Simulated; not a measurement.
**HfC (Fm-3m) under uniaxial strain along [110]**

Wanted: the shifts of the zone-centre modes of HfC (Fm-3m) with strain.

Method: DFT PBEsol, scalar-relativistic, plane waves, PAW; PAW set soft_1.

Most raw output is cut from this account.

The database entry behind the starting cell differs from later determinations by our own check (about 0.2 % long), so it need not match the best structure at ambient conditions.

### Step 1. Starting point

The structure is cubic, space group Fm-3m (No. 225). The conventional cell has a = 4.650 Å, b = 4.650 Å, c = 4.650 Å, α = 90.00°, β = 90.00°, γ = 90.00°. C has 6 Hf at 2.33 Å nearest. Hf has 6 C at 2.33 Å nearest. Farther neighbours are not listed.

### Step 2. Relaxation

Harmonic phonons are second derivatives at a point where the forces vanish, and they are wanted at zero stress, so atoms and cell are relaxed first.

input.yaml

```yaml
crystal:
  lattice:
    - [0.0, 2.325, 2.325]
    - [2.325, 0.0, 2.325]
    - [2.325, 2.325, 0.0]
  atoms:
    - { symbol: C, position: [0.0, 0.0, 0.0] }
    - { symbol: Hf, position: [0.5, 0.5, 0.5] }
kpoints:
  mp_grid: { grid: [16, 16, 16] }
hamiltonian:
  xc: pbesol
  pseudopotentials: { kind: paw, paw: { folder: soft_1 }, xc_functional: pbe }
scf:
  occupations: { method: gaussian, width: 0.1 }
output:
  forces: true
  stress: true
  eigenvalues: true
  write_density: true
  write_potential: true
  elf: true
  volumetric_format: npy
relax:
  adjacent_minimum: "off"
  f_tol: 0.005
  max_steps: 80
  cell: { stress_tol: 0.05 }
```

On the command line:

```bash
$ dft run input.yaml --threads 4 --pin off --max-ram 10240MiB --backend cpu --events-out ev --progress --plain --runs-dir out
```

Run time: 7.8 s. Hardware: 4 threads of Arm Neoverse V1, shared host; peak memory 0.39 GiB; 29 s of CPU time.

Relaxation path:

```csv
step,energy less that of the first step (eV),largest force component (eV/Å),pressure (GPa),volume (Å³)
1,0.0000,0.0000,-6.51,25.14
2,-0.0071,0.0000,5.46,23.94
3,-0.0150,0.0000,-0.21,24.47
4,-0.0150,0.0000,0.00,24.45
5*,-0.0143,0.0000,-0.03,24.45
```

Relaxation steps marked * repeat the geometry before them on a plane-wave basis chosen anew for their cell, so energy and pressure can jump there.

Forces are held to the 48 operations that the run works with; a distortion that breaks them can't arise in this run.

```
conventional cell, symmetrised  before  after  change
                         a (Å)   4.650  4.607  -0.9 %
                         b (Å)   4.650  4.607  -0.9 %
                         c (Å)   4.650  4.607  -0.9 %
              volume (Å³/atom)   12.57  12.23  -2.7 %
```

Final coordinates:

```
C Hf
1.0
     0.00000    2.30368    2.30368
     2.30368    0.00000    2.30368
     2.30368    2.30368    0.00000
C Hf
1 1
Direct
  0.00000 0.00000 0.00000
  0.50000 0.50000 0.50000
```

Numbers from this step:

```yaml
pressure: -0.03316 GPa
volume_per_atom: 12.23 Å³
gap_on_the_k_mesh: 0 eV
```

Electrostatic potential energy in the ac plane of the conventional cell at fractional y = 0.000, with atoms of C and Hf within 0.2 Å of it. With pseudopotentials it is smooth inside the atoms' cores, unlike the true potential.

Values in eV, 14 rows by 14 columns, each cell a mean:
```
-34 -18  11  15   1 -14  -8  -4 -13  -8  10  16  -1 -30
 -6   7  17  17   9  -6 -14 -14 -12   1  14  18  14  -1
 15  17  19  19  15   9   1   0   5  12  18  19  18  16
  9  12  16  19  19  17  15  14  16  18  19  18  14  10
-10  -4   7  16  19  17  11   9  15  19  18  12   1  -8
-11 -14  -4  12  17   7 -18 -25  -6  15  16   5 -12 -13
  2 -11 -10   9  15  -6 -34 -35 -25   9  14   0 -14  -4
 -4 -13  -8  10  16  -1 -30 -34 -18  11  15   1 -14  -8
-14 -12   1  14  18  14  -1  -6   7  17  17   9  -6 -14
  0   5  12  18  19  18  16  15  17  19  19  15   9   1
 14  16  18  19  18  14  10   9  12  16  19  19  17  15
  9  15  19  18  12   1  -8 -10  -4   7  16  19  17  11
-25  -6  15  16   5 -12 -13 -11 -14  -4  12  17   7 -18
-35 -25   9  14   0 -14  -4   2 -11 -10   9  15  -6 -34
```
Columns run along a (4.6 Å; values clipped at the 3rd and 97th percentile), rows up along c (4.6 Å), edges of the conventional cell, whose origin can differ from the input's. Atoms in or near the plane, at fractional coordinates: C at (0.00, 0.00), C at (0.50, 0.50), Hf at (0.50, 0.00), Hf at (0.00, 0.50).

Valence density in the ac plane of the conventional cell at fractional y = 0.000, with atoms of C and Hf within 0.2 Å of it. It is the smooth field of the valence electrons, not physical close to the nuclei.

Ten steps, logarithmic in the rise over the least value, from '_' (0 e/Å³) to '@' (50 e/Å³), each cell a mean:
```
::::..__..++%%@@##--....::::
::....____::++**==..____..::
..__________..::..________..
..____________..__________..
--::______........______..--
##**::____..::::::..__..==##
@@##--....::::::::....::**@@
@@##--....::::::::..__..++%%
**==..____..::::....____::++
::..________....__________..
..__________....____________
....______..----::______....
::::..__..==####**::____..::
::::....::**@@@@##--....::::
```
Columns run along a (4.6 Å), rows up along c (4.6 Å), edges of the conventional cell, whose origin can differ from the input's. Atoms in or near the plane, at fractional coordinates: C at (0.00, 0.00), C at (0.50, 0.50), Hf at (0.50, 0.00), Hf at (0.00, 0.50).

ELF in the ac plane of the conventional cell at fractional y = 0.000, with atoms of C and Hf within 0.2 Å of it. It is the smooth field of the valence electrons, not physical close to the nuclei.

Ten even steps from '0' (0.11) to '9' (0.85), each cell a mean:
```
27833899951684
88831588721588
66520133200356
21012333321011
64105888872025
98416875883279
99626820583389
99516842783389
87215888883158
32003566652013
33210112101233
88720256410588
58832799841687
05833899962682
```
Columns run along a (4.6 Å), rows up along c (4.6 Å), edges of the conventional cell, whose origin can differ from the input's. Atoms in or near the plane, at fractional coordinates: C at (0.00, 0.00), C at (0.50, 0.50), Hf at (0.50, 0.00), Hf at (0.00, 0.50).

In this step the volume went from 12.57 to 12.23 Å³/atom.

### Step 3. Tight relaxation

Phonons need small forces and stress, so the relaxation is finished with tight tolerances on 16×16×16 k points.

input.yaml, the sections that differ from step 2:

```yaml
crystal:
  lattice:
    - [0.0, 2.3036785237, 2.3036785237]
    - [2.3036785237, 0.0, 2.3036785237]
    - [2.3036785237, 2.3036785237, 0.0]
  atoms:
    - { symbol: C, position: [0.0, 0.0, 0.0] }
    - { symbol: Hf, position: [0.5, 0.5, 0.5] }
scf:
  occupations: { method: methfessel_paxton, width: 0.2 }
output:
  forces: true
  stress: true
  eigenvalues: true
relax:
  adjacent_minimum: "off"
  f_tol: 0.001
  max_steps: 60
  cell: { stress_tol: 0.01 }
# kpoints, hamiltonian: as in step 2
```

It took 5.5 s on 4 threads; peak memory 0.38 GiB; 20 s of CPU time.

Little changed from the start: no atom moved by 0.005 Å and no cell edge by 0.1 %.

Numbers from this step:

| Item | Value |
| --- | --- |
| pressure | -2.85e-4 GPa |
| volume per atom | 12.22 Å³ |

The forces vanish by symmetry and the pressure is 0.000 GPa, within the tolerances set. The cell now holds 12.22 Å³/atom.

### Step 4. Zone-centre response at rest

The force constants come from the linear response of the density to a displacement.

The modes at rest are the reference of the series.

input.yaml, the sections that differ from step 3:

```yaml
crystal:
  lattice:
    - [0.0, 2.3035800705, 2.3035800705]
    - [2.3035800705, 0.0, 2.3035800705]
    - [2.3035800705, 2.3035800705, 0.0]
  atoms:
    - { symbol: C, position: [0.0, 0.0, 0.0] }
    - { symbol: Hf, position: [0.5, 0.5, 0.5] }
output:
  eigenvalues: true
phonons:
  method: dfpt
# kpoints, hamiltonian, scf: as in step 3
# relax: removed
```

It took 16 s on 4 threads; peak memory 0.78 GiB; 57 s of CPU time.

This step gave:

```yaml
sum_rule_residual_before_enforcement: 1.69e-5 eV/Å²
point_group: m-3m
highest_optical_mode_at_the_zone_centre_no_lo_to_term: 452.6 cm⁻¹
lowest_optical_zone_centre_mode: 452.6 cm⁻¹
```

Patterns of degenerate modes are one choice out of their space. Modes at Γ, with each element's share of the kinetic energy:

```
mode  frequency (cm⁻¹)  symmetry  C %  Hf %
   1               0.0  acoustic    6    94
   2               0.0  acoustic    6    94
   3               0.0  acoustic    6    94
   4             452.6       T1u   94     6
   5             452.6       T1u   94     6
   6             452.6       T1u   94     6
```

Displacements in mode 4 (452.6 cm⁻¹), the largest set to 1:
```
C1   0.00  1.00  0.02
Hf2  0.00 -0.07  0.00
```

Before it was imposed, the acoustic sum rule was missed by 1.7e-5 eV/Å². Small misses are needed for a sound result but don't prove that mesh and cutoff are converged. The lowest optical mode is real, 453 cm⁻¹.

### Step 5. Relaxation of a member: uniaxial strain of +4 % along [110]

The cell takes a uniaxial strain of +4 % along [110]. The strained length and the angles are held, while the rest of the cell and the atoms relax.

input.yaml, the sections that differ from step 4:

```yaml
crystal:
  lattice:
    - [0.0546698651, 2.3410534083, 2.2939574206]
    - [2.3410534083, 0.0546698651, 2.2939574206]
    - [2.3957232733, 2.3957232733, -1.0e-10]
  atoms:
    - { symbol: C, position: [0.0, 0.0, 0.0] }
    - { symbol: Hf, position: [0.5, 0.5, 0.5] }
  conventional_axes: [[0, 0, 1], [1, -1, 0], [1, 1, -1]]
output:
  forces: true
  stress: true
  eigenvalues: true
relax:
  adjacent_minimum: "off"
  f_tol: 0.001
  max_steps: 60
  cell: { stress_tol: 0.01, fix: [a, angles] }
# kpoints, hamiltonian, scf: as in step 4
# phonons: removed
```

Elapsed: 26 s, on 4 threads; peak memory 0.58 GiB.

Step by step:

```csv
step,energy less that of the first step (eV),largest force component (eV/Å),pressure (GPa),volume (Å³)
1,0.0000,0.0000,-6.29,25.13
2,-0.0002,0.0000,-4.64,24.95
3,-0.0004,0.0000,-5.49,25.04
4,-0.0004,0.0000,-5.47,25.04
5*,-0.0003,0.0000,-5.47,25.04
```

Relaxation steps marked * repeat the geometry before them on a plane-wave basis chosen anew for their cell, so energy and pressure can jump there. Relaxation step 2 was tried and not accepted.

Forces are held to the 8 operations that the run works with; a distortion that breaks them can't arise in this run.

```csv
"conventional cell, symmetrised",before,after,change
a (Å),3.233,3.226,-0.2 %
b (Å),3.388,3.388,-0.0 %
c (Å),4.588,4.581,-0.1 %
volume (Å³/atom),12.57,12.52,-0.4 %
```

Final coordinates:

```cif
data_structure
_symmetry_space_group_name_H-M 'P 1'
_symmetry_Int_Tables_number 1
_cell_length_a 3.2740
_cell_length_b 3.2740
_cell_length_c 3.3881
_cell_angle_alpha 58.841
_cell_angle_beta 58.841
_cell_angle_gamma 59.037
_cell_volume 25.04
loop_
_atom_site_label
_atom_site_type_symbol
_atom_site_fract_x
_atom_site_fract_y
_atom_site_fract_z
_atom_site_occupancy
C1 C 0.00000 0.00000 0.00000 1
Hf2 Hf 0.50000 0.50000 0.50000 1
```

Numbers from this step:

| Property | Result |
| --- | --- |
| pressure | -5.471 GPa |
| volume per atom | 12.52 Å³ |

The forces vanish by symmetry.

### Step 6. Zone-centre modes of the member: uniaxial strain of +4 % along [110]

The zone-centre modes follow for uniaxial strain of +4 % along [110].

input.yaml, the sections that differ from step 5:

```yaml
crystal:
  lattice:
    - [0.0572070739, 2.3385161995, 2.2907236559]
    - [2.3385161995, 0.0572070739, 2.2907236559]
    - [2.3957232733, 2.3957232733, -1.0e-10]
  atoms:
    - { symbol: C, position: [0.0, 0.0, 0.0] }
    - { symbol: Hf, position: [0.5, 0.5, 0.5] }
output:
  eigenvalues: true
phonons:
  method: dfpt
# kpoints, hamiltonian, scf: as in step 5
# relax: removed
```

Elapsed: 70 s, on 4 threads; peak memory 1.7 GiB.

Numbers from this step:

```yaml
sum_rule_residual_before_enforcement: 1.87e-5 eV/Å²
point_group: mmm
highest_optical_mode_at_the_zone_centre_no_lo_to_term: 474.5 cm⁻¹
lowest_optical_zone_centre_mode: 387.1 cm⁻¹
```

Patterns of degenerate modes are one choice out of their space. The modes at Γ (shares of kinetic energy by element, %):

```csv
mode,frequency (cm⁻¹),symmetry,C %,Hf %
1,0.0,acoustic,6,94
2,0.0,acoustic,6,94
3,0.0,acoustic,6,94
4,387.1,B3u,94,6
5,419.6,B2u,94,6
6,474.5,B1u,94,6
```

Displacements in mode 4 (387.1 cm⁻¹), the largest set to 1:
```
C1  -1.00  1.00  0.00
Hf2  0.07 -0.07  0.00
```

Displacements in mode 6 (474.5 cm⁻¹), the largest set to 1:
```
C1   0.00  0.00  1.00
Hf2  0.00  0.00 -0.07
```

The lowest optical mode is real, 387 cm⁻¹, and the highest lies at 474.5 cm⁻¹.

For the highest optical mode at the zone centre (no LO-TO term), step 4 gave 453 cm⁻¹; this run, with strain 4 %, gives 474 cm⁻¹ (+5 %).

### Step 7. A member of the series: uniaxial strain of -4 % along [110]

The cell takes a uniaxial strain of -4 % along [110]. The strained length and the angles are held, while the rest of the cell and the atoms relax.

input.yaml, the sections that differ from step 6:

```yaml
crystal:
  lattice:
    - [-0.0562796472, 2.2677165148, 2.3128690602]
    - [2.2677165148, -0.0562796472, 2.3128690602]
    - [2.2114368677, 2.2114368677, 0.0]
  atoms:
    - { symbol: C, position: [0.0, 0.0, 0.0] }
    - { symbol: Hf, position: [0.5, 0.5, 0.5] }
  conventional_axes: [[0, 0, 1], [1, -1, 0], [1, 1, -1]]
output:
  forces: true
  stress: true
  eigenvalues: true
relax:
  adjacent_minimum: "off"
  f_tol: 0.001
  max_steps: 60
  cell: { stress_tol: 0.01, fix: [a, angles] }
# kpoints, hamiltonian, scf: as in step 6
# phonons: removed
```

The job ended after 34 s (4 threads; peak memory 0.57 GiB; 2.2 min of CPU time).

The steps of the relaxation:

```
step  energy less that of the first step (eV)  largest force component (eV/Å)  pressure (GPa)  volume (Å³)
   1                                   0.0000                          0.0000            7.53        23.77
   2                                   0.0000                          0.0000            5.35        23.96
   3                                  -0.0004                          0.0000            6.29        23.88
   4                                  -0.0004                          0.0000            6.29        23.88
  5*                                  -0.0005                          0.0000            6.30        23.88
   6                                  -0.0005                          0.0000            6.29        23.88
  7*                                  -0.0005                          0.0000            6.29        23.88
```

Relaxation steps marked * repeat the geometry before them on a plane-wave basis chosen anew for their cell, so energy and pressure can jump there.

The run keeps the 8 symmetry operations that it works with, so distortions that break them were not tested.

| conventional cell, symmetrised | before | after | change |
| --- | --- | --- | --- |
| a (Å) | 3.127 | 3.127 | +0.0 % |
| b (Å) | 3.287 | 3.297 | +0.3 % |
| c (Å) | 4.626 | 4.632 | +0.1 % |
| volume (Å³/atom) | 11.89 | 11.94 | +0.4 % |

Final coordinates:

```cif
data_structure
_symmetry_space_group_name_H-M 'P 1'
_symmetry_Int_Tables_number 1
_cell_length_a 3.2444
_cell_length_b 3.2444
_cell_length_c 3.1274
_cell_angle_alpha 61.185
_cell_angle_beta 61.185
_cell_angle_gamma 61.080
_cell_volume 23.88
loop_
_atom_site_label
_atom_site_type_symbol
_atom_site_fract_x
_atom_site_fract_y
_atom_site_fract_z
_atom_site_occupancy
C1 C 0.00000 0.00000 0.00000 1
Hf2 Hf 0.50000 0.50000 0.50000 1
```

Numbers from this step:

```yaml
pressure: 6.294 GPa
volume_per_atom: 11.94 Å³
```

The forces vanish by symmetry.

The cell grew by 0.4 % in volume.

(Part 1 of 2 ends here.)

[Logs are printed without paths, hosts, clocks, repeated set-up lines and the standing remarks that a program may print on its own settings, such as how far it seeks lower states.]

[Hosts, paths, dates, database ids (printed as entryN), source tags and the programs' standing remarks are cut or masked in the printed files.]
